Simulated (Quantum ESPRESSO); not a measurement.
## Bands by layer and vacuum level of the (311) face of fcc Al (9-atom slab)

Wanted: the bands by layer, the work function or ionisation potential, and valence spectra of the (311) face of fcc Al (9-atom slab).

Calculated with Quantum ESPRESSO 7.5; DFT, PBEsol, plane waves, ultrasoft GBRV pseudopotentials, scalar-relativistic.

### Step 1. The starting structure

The structure is cubic, space group Fm-3m (No. 225). Conventional cell: a = 4.050 Å, b = 4.050 Å, c = 4.050 Å, α = 90.00°, β = 90.00°, γ = 90.00°. Nearest to Al lie 12 Al at 2.86 Å.

Coordinates:

```
CELL_PARAMETERS angstrom
0.00000 2.02481 2.02481
2.02481 0.00000 2.02481
2.02481 2.02481 0.00000
ATOMIC_POSITIONS crystal
Al 0.00000 0.00000 0.00000
```

### Step 2. Projected DOS and spectra

projwfc.x splits the states by atom and shell, which the spectra need, since each shell has its own cross section.

Contents of projwfc.in:

```
&projwfc
  prefix = 'pes'
  outdir = './tmp'
  filpdos = 'pes'
  ngauss = 0
  degauss = 0.00735
  DeltaE = 0.05
  Emin = -22.17
  Emax = 19.83
/
```

Command:

```
OMP_NUM_THREADS=1 mpirun -n 8 projwfc.x -nk 8 -in projwfc.in > projwfc.out
```

The program printed:

```text
Program PROJWFC v.7.5 starts

     This program is part of the open-source Quantum ESPRESSO suite
     for quantum simulation of materials; please cite
         "P. Giannozzi et al., J. Phys.:Condens. Matter 21 395502 (2009);
         "P. Giannozzi et al., J. Phys.:Condens. Matter 29 465901 (2017);
         "P. Giannozzi et al., J. Chem. Phys. 152 154105 (2020);
          URL
     in publications or presentations arising from this work. More details at

     Parallel version (MPI & OpenMP), running on       8 processor cores
     Number of MPI processes:                 8
     Threads/MPI process:                     1

     MPI processes distributed on     1 nodes
     K-points division:     npool     =       8
     84392 MiB available memory on the printing compute node when the environment starts

     ./tmp/pes.save/

     IMPORTANT: XC functional enforced from input :
     Exchange-correlation= PBESOL
                           (   1   4  10   8   0   0   0)
     Any further DFT definition will be discarded
     Please, verify this is what you really want

     G-vector sticks info
     --------------------
     sticks:   dense  smooth     PW     G-vecs:    dense   smooth      PW
     Sum         409     313    109                 5329     3839     749

     Using Slab Decomposition

     Gaussian broadening (read from input): ngauss,degauss=   0    0.007350

     Calling projwave ....
     Subspace diagonalization in iterative solution of the eigenvalue problem:
     a serial algorithm will be used

  Problem Sizes
  natomwfc =            4
  nbnd     =           14
  nkstot   =          256
  npwx     =          531
  nkb      =            9

     Atomic states used for projection
     (read from pseudopotential files):

     state #   1: atom   1 (Al ), wfc  1 (l=0 m= 1)
     state #   2: atom   1 (Al ), wfc  2 (l=1 m= 1)
     state #   3: atom   1 (Al ), wfc  2 (l=1 m= 2)
     state #   4: atom   1 (Al ), wfc  2 (l=1 m= 3)

 k =   0.0000000000  0.0000000000  0.0000000000
==== e(   1) =    -3.33738 eV ====
     psi = 0.994*[#   1]
    |psi|^2 = 0.994
==== e(   2) =    20.35392 eV ====

    |psi|^2 = 0.000
==== e(   3) =    20.35392 eV ====

    |psi|^2 = 0.000
==== e(   4) =    20.35392 eV ====

    |psi|^2 = 0.000
==== e(   5) =    21.57663 eV ====
     psi = 0.312*[#   2]+0.312*[#   3]+0.312*[#   4]
    |psi|^2 = 0.935
==== e(   6) =    21.57663 eV ====
     psi = 0.312*[#   2]+0.312*[#   3]+0.312*[#   4]
    |psi|^2 = 0.935
==== e(   7) =    21.57663 eV ====
     psi = 0.312*[#   2]+0.312*[#   3]+0.312*[#   4]
    |psi|^2 = 0.935
==== e(   8) =    24.22923 eV ====

    |psi|^2 = 0.000
==== e(   9) =    27.04439 eV ====

    |psi|^2 = 0.000
==== e(  10) =    27.04439 eV ====

    |psi|^2 = 0.000
==== e(  11) =    29.59227 eV ====

    |psi|^2 = 0.000
==== e(  12) =    32.13886 eV ====
     psi = 0.018*[#   2]+0.018*[#   3]+0.018*[#   4]
    |psi|^2 = 0.053
==== e(  13) =    32.13886 eV ====
     psi = 0.018*[#   2]+0.018*[#   3]+0.018*[#   4]
    |psi|^2 = 0.053
==== e(  14) =    32.13886 eV ====
     psi = 0.018*[#   2]+0.018*[#   3]+0.018*[#   4]
    |psi|^2 = 0.053

 k =   0.0353553391  0.0353553391 -0.0353553391
==== e(   1) =    -3.26968 eV ====
     psi = 0.918*[#   1]+0.025*[#   2]+0.025*[#   3]+0.025*[#   4]
    |psi|^2 = 0.994
==== e(   2) =    19.01380 eV ====
     psi = 0.115*[#   2]+0.115*[#   3]+0.115*[#   4]+0.031*[#   1]
    |psi|^2 = 0.378
[...]
psi = 0.079*[#   2]+0.079*[#   3]+0.079*[#   4]
[...]
psi = 0.079*[#   2]+0.079*[#   3]+0.079*[#   4]
[...]
psi = 0.233*[#   2]+0.233*[#   3]+0.233*[#   4]
[...]
psi = 0.233*[#   2]+0.233*[#   3]+0.233*[#   4]
[...]
psi = 0.160*[#   2]+0.160*[#   3]+0.160*[#   4]+0.044*[#   1]
[...]
psi = 0.004*[#   2]+0.004*[#   3]+0.004*[#   4]+0.001*[#   1]
[...]
psi = 0.002*[#   2]+0.002*[#   3]+0.002*[#   4]
[...]
psi = 0.002*[#   2]+0.002*[#   3]+0.002*[#   4]
[...]
psi = 0.005*[#   2]+0.005*[#   3]+0.005*[#   4]
[...]
psi = 0.008*[#   2]+0.008*[#   3]+0.008*[#   4]+0.003*[#   1]
[...]
psi = 0.015*[#   2]+0.015*[#   3]+0.015*[#   4]
[...]
psi = 0.015*[#   2]+0.015*[#   3]+0.015*[#   4]
[...]
k =   0.0707106781  0.0707106781 -0.0707106781
[...]
psi = 0.757*[#   1]+0.079*[#   2]+0.079*[#   3]+0.079*[#   4]
[...]
psi = 0.139*[#   1]+0.138*[#   2]+0.138*[#   3]+0.138*[#   4]
[...]
psi = 0.147*[#   2]+0.147*[#   3]+0.147*[#   4]
[...]
psi = 0.080*[#   1]+0.075*[#   2]+0.075*[#   3]+0.075*[#   4]
[...]
psi = 0.007*[#   1]+0.006*[#   2]+0.006*[#   3]+0.006*[#   4]
[...]
psi = 0.007*[#   1]+0.007*[#   2]+0.007*[#   3]+0.007*[#   4]
[...]
psi = 0.001*[#   1]
[...]
k =   0.1060660172  0.1060660172 -0.1060660172
[...]
psi = 0.605*[#   1]+0.130*[#   2]+0.130*[#   3]+0.130*[#   4]
[...]
psi = 0.274*[#   1]+0.134*[#   2]+0.134*[#   3]+0.134*[#   4]
[...]
psi = 0.082*[#   1]+0.036*[#   2]+0.036*[#   3]+0.036*[#   4]
[...]
psi = 0.014*[#   1]+0.005*[#   2]+0.005*[#   3]+0.005*[#   4]
[...]
psi = 0.004*[#   1]+0.002*[#   2]+0.002*[#   3]+0.002*[#   4]
[...]
k =   0.1414213562  0.1414213562 -0.1414213562
[...]
psi = 0.495*[#   1]+0.166*[#   2]+0.166*[#   3]+0.166*[#   4]
[...]
psi = 0.003*[#   1]
[...]
k =   0.1767766953  0.1767766953 -0.1767766953
[...]
k =   0.2121320344  0.2121320344 -0.2121320344
[...]
psi = 0.012*[#   1]
[...]
psi = 0.002*[#   1]
[...]
k =   0.2474873734  0.2474873734 -0.2474873734
[...]
psi = 0.011*[#   1]
[...]
k =   0.2828427125  0.2828427125 -0.2828427125
[...]
psi = 0.018*[#   1]
[...]
psi = 0.010*[#   1]
[...]
k =   0.3181980515  0.3181980515 -0.3181980515
[...]
psi = 0.014*[#   1]
[...]
psi = 0.009*[#   1]
[...]
k =  -0.3535533906 -0.3535533906  0.3535533906
[...]
psi = 0.978*[#   1]
[...]
psi = 0.021*[#   1]
[...]
k =   0.0707106781  0.0000000000 -0.0000000000
[...]
k =   0.1060660172  0.0353553391 -0.0353553391
[...]
k =   0.1414213562  0.0707106781 -0.0707106781
[...]
k =   0.1767766953  0.1060660172 -0.1060660172
[...]
k =   0.2121320344  0.1414213562 -0.1414213562
[...]
psi = 0.001*[#   1]
[...]
psi = 0.002*[#   1]
[...]
psi = 0.002*[#   1]
[...]
psi = 0.006*[#   1]
[...]
psi = 0.001*[#   1]
[...]
psi = 0.002*[#   1]
[...]
psi = 0.001*[#   1]
[...]
psi = 0.002*[#   1]
[...]
==== e(  12) =    36.64
[... cut ...]
*[#   2]+0.004*[#   3]+0.004*[#   4]
[...]
psi = 0.002*[#   1]
[...]
psi = 0.002*[#   1]
[...]
k =   0.3889087297  0.1767766953 -0.0353553391
[...]
psi = 0.003*[#   1]
[...]
k =   0.4242640687  0.2121320344 -0.0707106781
[...]
k =  -0.2474873734 -0.4596194078  0.6010407640
[...]
k =  -0.2121320344 -0.4242640687  0.5656854249
[...]
k =  -0.1767766953 -0.3889087297  0.5303300859
[...]
psi = 0.002*[#   2]+0.002*[#   3]+0.002*[#   4]
[...]
k =  -0.1414213562 -0.3535533906  0.4949747468
[...]
psi = 0.003*[#   2]+0.003*[#   3]+0.003*[#   4]
[...]
psi = 0.001*[#   1]
[...]
psi = 0.003*[#   2]+0.003*[#   3]+0.003*[#   4]
[...]
k =  -0.1060660172 -0.3181980515  0.4596194078
[...]
psi = 0.218*[#   2]+0.218*[#   3]+0.218*[#   4]+0.155*[#   1]
[...]
psi = 0.060*[#   2]+0.060*[#   3]+0.060*[#   4]+0.004*[#   1]
[...]
psi = 0.014*[#   2]+0.014*[#   3]+0.014*[#   4]+0.010*[#   1]
[...]
psi = 0.017*[#   2]+0.017*[#   3]+0.017*[#   4]+0.003*[#   1]
[...]
psi = 0.004*[#   2]+0.004*[#   3]+0.004*[#   4]
[...]
psi = 0.001*[#   2]+0.001*[#   3]+0.001*[#   4]
[...]
psi = 0.003*[#   2]+0.003*[#   3]+0.003*[#   4]
[...]
psi = 0.001*[#   2]+0.001*[#   3]+0.001*[#   4]
[...]
|psi|^2 = 0.001
==== e(  13) =    42.63436 eV ====

    |psi|^2 = 0.001
==== e(  14) =    44.56008 eV ====

    |psi|^2 = 0.001

 k =  -0.0707106781 -0.2828427125  0.4242640687
==== e(   1) =     1.37742 eV ====
     psi = 0.305*[#   1]+0.230*[#   2]+0.230*[#   3]+0.230*[#   4]
    |psi|^2 = 0.995
==== e(   2) =     8.17147 eV ====
     psi = 0.241*[#   2]+0.241*[#   3]+0.241*[#   4]+0.238*[#   1]
    |psi|^2 = 0.961
==== e(   3) =    11.81407 eV ====
     psi = 0.270*[#   1]+0.206*[#   2]+0.206*[#   3]+0.206*[#   4]
    |psi|^2 = 0.889
==== e(   4) =    15.00370 eV ====
     psi = 0.203*[#   2]+0.203*[#   3]+0.203*[#   4]+0.153*[#   1]
    |psi|^2 = 0.762
==== e(   5) =    21.27172 eV ====
     psi = 0.069*[#   2]+0.069*[#   3]+0.069*[#   4]
    |psi|^2 = 0.206
==== e(   6) =    21.75363 eV ====
     psi = 0.013*[#   1]+0.006*[#   2]+0.006*[#
```

Run time: 0.84 s. Hardware: 8 MPI ranks of Arm Neoverse V2, shared host; 5.9 s of CPU time.

Numbers from this step:

```yaml
zero_of_energy: Fermi level
share_of_occupied_states_in_no_projected_shell: 0.0149 of the occupied states in the window
dos_at_the_fermi_level: 0.454 states/eV/cell
```

The spectra weight each projected shell by its atomic cross section (Dirac–Hartree–Slater) and angular factor, for unpolarised light with the analyser at 45° from the beam. Broadening, on top of any smearing of the DOS itself: a Gaussian of 0.2 eV and a Lorentzian of 0.1 eV plus 0.08 times the binding energy (full widths), Fermi edge at 300 K. Curves are cut 10 eV under the photon energy, above any shell that the free atom's threshold puts out of reach, or at the lower edge of the window: 11.2 eV at 21.2 eV, 11.5 eV at 60 eV, 11.5 eV at 1486.7 eV, 11.5 eV at 5414.7 eV and 11.5 eV at 8047.8 eV. Dipole terms alone, which is rough above 3 keV; no background, satellites or final-state effects.

Share of each shell in the spectrum's area (%), by photon energy:

| shell | 21.2 eV | 60 eV | 1486.7 eV | 5414.7 eV | 8047.8 eV |
| --- | --- | --- | --- | --- | --- |
| Al 3s | 42.5 | 34.7 | 77.5 | 91.4 | 93.9 |
| Al 3p | 57.5 | 65.3 | 22.5 | 8.6 | 6.1 |

Cross sections used, in Mb an electron:

| shell | 21.2 eV | 60 eV | 1486.7 eV | 5414.7 eV | 8047.8 eV |
| --- | --- | --- | --- | --- | --- |
| Al 3s | 0.15 | 0.11 | 3.5e-4 | 1.3e-5 | 4.3e-6 |
| Al 3p | 0.070 | 0.084 | 4.0e-5 | 4.4e-7 | 1.0e-7 |

At the Fermi level the DOS is 0.45 states/eV a cell, and on the broadened curves Al 3p holds 59 % of the total there.

(Part 1 of 9 ends here.)

[Logs are printed without paths, hosts, clocks, repeated set-up lines and the standing remarks that a program may print on its own settings, such as how far it seeks lower states.]

[Hosts, paths, dates, database ids (printed as entryN), source tags and the programs' standing remarks are cut or masked in the printed files.]

[Maps of the electrostatic potential energy from the unnamed code leave out the sawtooth potential of an applied field or a dipole correction, so their vacuum need not be flat; work functions include it.]
